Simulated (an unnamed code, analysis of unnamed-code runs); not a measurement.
# Migration in CsCaF3 (Pm-3m): V_F hop (3.2 Å), charge +1, part 2 of 2

How high is the barrier when F changes place in CsCaF3 (Pm-3m)? The case: V_F hop (3.2 Å), charge +1, in a cell of 60 host atoms with 1 F taken out.

unnamed code; plane-wave PAW DFT, PBEsol; nudged elastic band between two relaxed defect structures at fixed charge in a uniform background.

So far, barrier forward (eV): step 4 (nudged elastic band, charge +1, PBEsol) 0.465; step 6 (barrier from single points, PBEsol, denser k-mesh) 0.464.

## 7. Single point at the start point, r2SCAN

Three single points with a meta-GGA, at its higher cutoff of 500 eV, show what it does to the barrier on the path found. The start is shown; top and end are run alike.

This step: plane-wave PAW DFT, r2SCAN; single point of a defect supercell on a structure of the PBEsol path.

Input file qp1.start.r2scan/input.yaml:

```yaml
crystal:
  lattice:
    - [8.98746481, 4.4937324, 0.0]
    - [-8.98746481, 8.98746481, 0.0]
    - [0.0, 0.0, 8.98746481]
  atoms:
    - { symbol: Cs, position: [0.00019227, 0.00347788, -0.00308049] }
    - { symbol: Cs, position: [0.32969043, 0.33228475, -0.00362176] }
[... 3 atom lines left out ...]
    - { symbol: Ca, position: [0.65444495, 0.40518269, 0.25002388] }
[... 2 atom lines left out ...]
    - { symbol: F, position: [0.84107057, 0.34746323, 0.25000593] }
[... 1 atom line left out ...]
    - { symbol: F, position: [0.49749652, 0.24790596, 0.2500209] }
[... 3 atom lines left out ...]
    - { symbol: F, position: [0.67662842, 0.42713927, 0.00524155] }
[... 14 atom lines left out ...]
    - { symbol: F, position: [0.67660005, 0.42714266, 0.4947677] }
[... 2 atom lines left out ...]
    - { symbol: Cs, position: [0.66094788, 0.66980058, -0.00855462] }
    - { symbol: Ca, position: [0.01258305, 0.76192311, 0.25002155] }
    - { symbol: Ca, position: [0.33351272, 0.58355154, 0.25000284] }
[... 2 atom lines left out ...]
    - { symbol: F, position: [0.51561911, 0.51063972, 0.2499494] }
    - { symbol: F, position: [0.82602797, 0.81972871, 0.2500088] }
[... 1 atom line left out ...]
    - { symbol: F, position: [0.49399649, 0.75235193, 0.25003632] }
[... 5 atom lines left out ...]
    - { symbol: Cs, position: [0.66088954, 0.66981577, 0.50859652] }
[... 11 atom lines left out ...]
    - { symbol: F, position: [0.668092, 0.91673339, 0.50000707] }
total_charge: 1
basis:
  ecutwfc: 500
  xc_grid: 2
hamiltonian:
  xc: r2scan
kpoints:
  mp_grid: { grid: [1, 1, 1], shift: [0.25, 0.25, 0.25] }
scf:
  occupations: { method: fixed }
  max_iter: 100
output:
  forces: true
  eigenvalues: true
checkpoint:
  write: "../qp1.start.r2scan.run"
  compress: false
  write_wavefunctions: false
  write_every: 100000
```

The run is started by

```sh
> dft run input.yaml --threads 32 --pin off --max-ram 84787MiB --backend cuda --events-out ev --progress --plain --runs-dir out --max-vram 78GiB
```

Elapsed: 1.7 s, on 1 × NVIDIA GB200 with 32 threads of Arm Neoverse V2, shared host; peak memory 1.5 GiB.

This step gave:

| Quantity | Value |
| --- | --- |
| free energy | -118556.8853 eV |

## 8. Barrier from single points, r2SCAN

Analysis of the runs above: barrier from r2SCAN single points on the PBEsol path.

It gives:

- barrier forward: 0.5915 eV
- barrier backward: 0.6064 eV
- end less start: -0.01499 eV

This gives 0.591 eV against the band's 0.465 eV.

## 9. Single point at the top of the path, PBEsol

A single point at the top of the band gives the levels near the gap and the populations there.

This step: plane-wave PAW DFT, PBEsol; single point of a defect supercell on a structure of the PBEsol path.

Input file qp1.top.probe/input.yaml:

```yaml
crystal:
  lattice:
    - [8.98746481, 4.4937324, 0.0]
    - [-8.98746481, 8.98746481, 0.0]
    - [0.0, 0.0, 8.98746481]
  atoms:
    - { symbol: Cs, position: [-0.00099464, 0.00264399, -0.00151534] }
    - { symbol: Cs, position: [0.33105893, 0.32828411, -0.00784455] }
[... 3 atom lines left out ...]
    - { symbol: Ca, position: [0.66954024, 0.40213803, 0.25009464] }
[... 2 atom lines left out ...]
    - { symbol: F, position: [0.85702179, 0.35143127, 0.24970944] }
[... 1 atom line left out ...]
    - { symbol: F, position: [0.489224, 0.2535011, 0.2496284] }
[... 3 atom lines left out ...]
    - { symbol: F, position: [0.66917025, 0.40922573, 0.00151824] }
[... 14 atom lines left out ...]
    - { symbol: F, position: [0.66914261, 0.4090286, 0.49839297] }
[... 2 atom lines left out ...]
    - { symbol: Cs, position: [0.66569472, 0.67422981, -0.01568605] }
    - { symbol: Ca, position: [0.00110197, 0.75958666, 0.24995193] }
    - { symbol: Ca, position: [0.32216338, 0.59182246, 0.2499271] }
[... 2 atom lines left out ...]
    - { symbol: F, position: [0.66169726, 0.56695812, 0.25020929] }
    - { symbol: F, position: [0.8345306, 0.83699789, 0.24996003] }
[... 1 atom line left out ...]
    - { symbol: F, position: [0.48874961, 0.75448918, 0.2499447] }
[... 5 atom lines left out ...]
    - { symbol: Cs, position: [0.66556634, 0.67459158, 0.51575591] }
[... 11 atom lines left out ...]
    - { symbol: F, position: [0.66622367, 0.91831519, 0.50029237] }
total_charge: 1
basis:
  ecutwfc: 420
  xc_grid: 2
hamiltonian:
  xc: pbesol
kpoints:
  mp_grid: { grid: [1, 1, 1], shift: [0.25, 0.25, 0.25] }
scf:
  occupations: { method: fixed }
  max_iter: 100
output:
  forces: true
  eigenvalues: true
  eigenstates: { localisation: true }
  populations: true
  write_density: true
  write_potential: true
  volumetric_format: npy
  elf: true
checkpoint:
  write: "../qp1.top.probe.run"
  compress: false
  write_wavefunctions: false
  write_every: 100000
```

Elapsed: 2.3 s, on 1 × NVIDIA GB200 with 32 threads; peak memory 1.5 GiB.

Numbers from this step:

```yaml
free_energy: -116682.2439 eV
```

From eigenstates.tsv, first k-point; energies on the run's zero. The participation number counts the atoms that a state is spread over, of 59; bands count from 0.

```csv
spin,band,energy (eV),occupation,participation,largest share on,share
both,230,2.622,2.00,18.6,F26,0.12
both,231,2.635,2.00,18.4,F12,0.11
both,232,2.649,2.00,14.9,F12,0.18
both,233,2.657,2.00,15.6,F12,0.13
both,234,2.682,2.00,11.7,F38,0.23
both,235,2.950,2.00,2.4,F38,0.63
both,236,9.663,0.00,17.1,F38,0.15
both,237,10.179,0.00,16.5,F38,0.15
both,238,10.639,0.00,48.8,F11,0.03
both,239,10.957,0.00,41.3,Ca34,0.05
both,240,11.089,0.00,20.7,Ca35,0.13
```

Under PBEsol at one point at (¼, ¼, ¼), the highest filled state is spread over 2 of 59 atoms, and the lowest empty one, 6.71 eV above it, is spread over 17 of 59 atoms.

The distance between the highest filled and the lowest empty level goes from 6.39 eV at the start to 6.71 eV at the top.

## 10. Summary of results

- barrier forward: 0.47 eV
- barrier backward: 0.48 eV
- end less start: -0.02 eV
- hop length: 2.84 Å
- band iterations, as the log counts them: 6
- barrier from single points, PBEsol, denser k-mesh: 0.46 eV
- barrier from single points, r2SCAN: 0.59 eV

**Reading.** The top of the band lies 0.47 eV above the start and 0.48 eV above the end. With an assumed prefactor of 1e13 per second it gives one hop a second along this one path at about 180 K; whether such hops link up through the crystal wasn't checked. At the top F38 stands 2.12 Å from its nearest Ca, 0.10 Å closer than at the start. Across functionals on this path (PBEsol 0.465 and r2SCAN 0.591 eV) the forward values spread by 0.126 eV. The order of the top as a saddle was not checked for all atoms, so a bent path could be lower. No image-charge correction is applied; it largely cancels along a path if the charge stays localised alike. What this leaves open: one k-point off the zone centre stands for the whole zone; periodic copies of the defect are only 9.0 Å apart; spin–orbit coupling, which can matter with heavy atoms, is left out.

[Logs are printed without paths, hosts, clocks, repeated set-up lines and the standing remarks that a program may print on its own settings, such as how far it seeks lower states.]

[Hosts, paths, dates, database ids (printed as entryN), source tags and the programs' standing remarks are cut or masked in the printed files.]
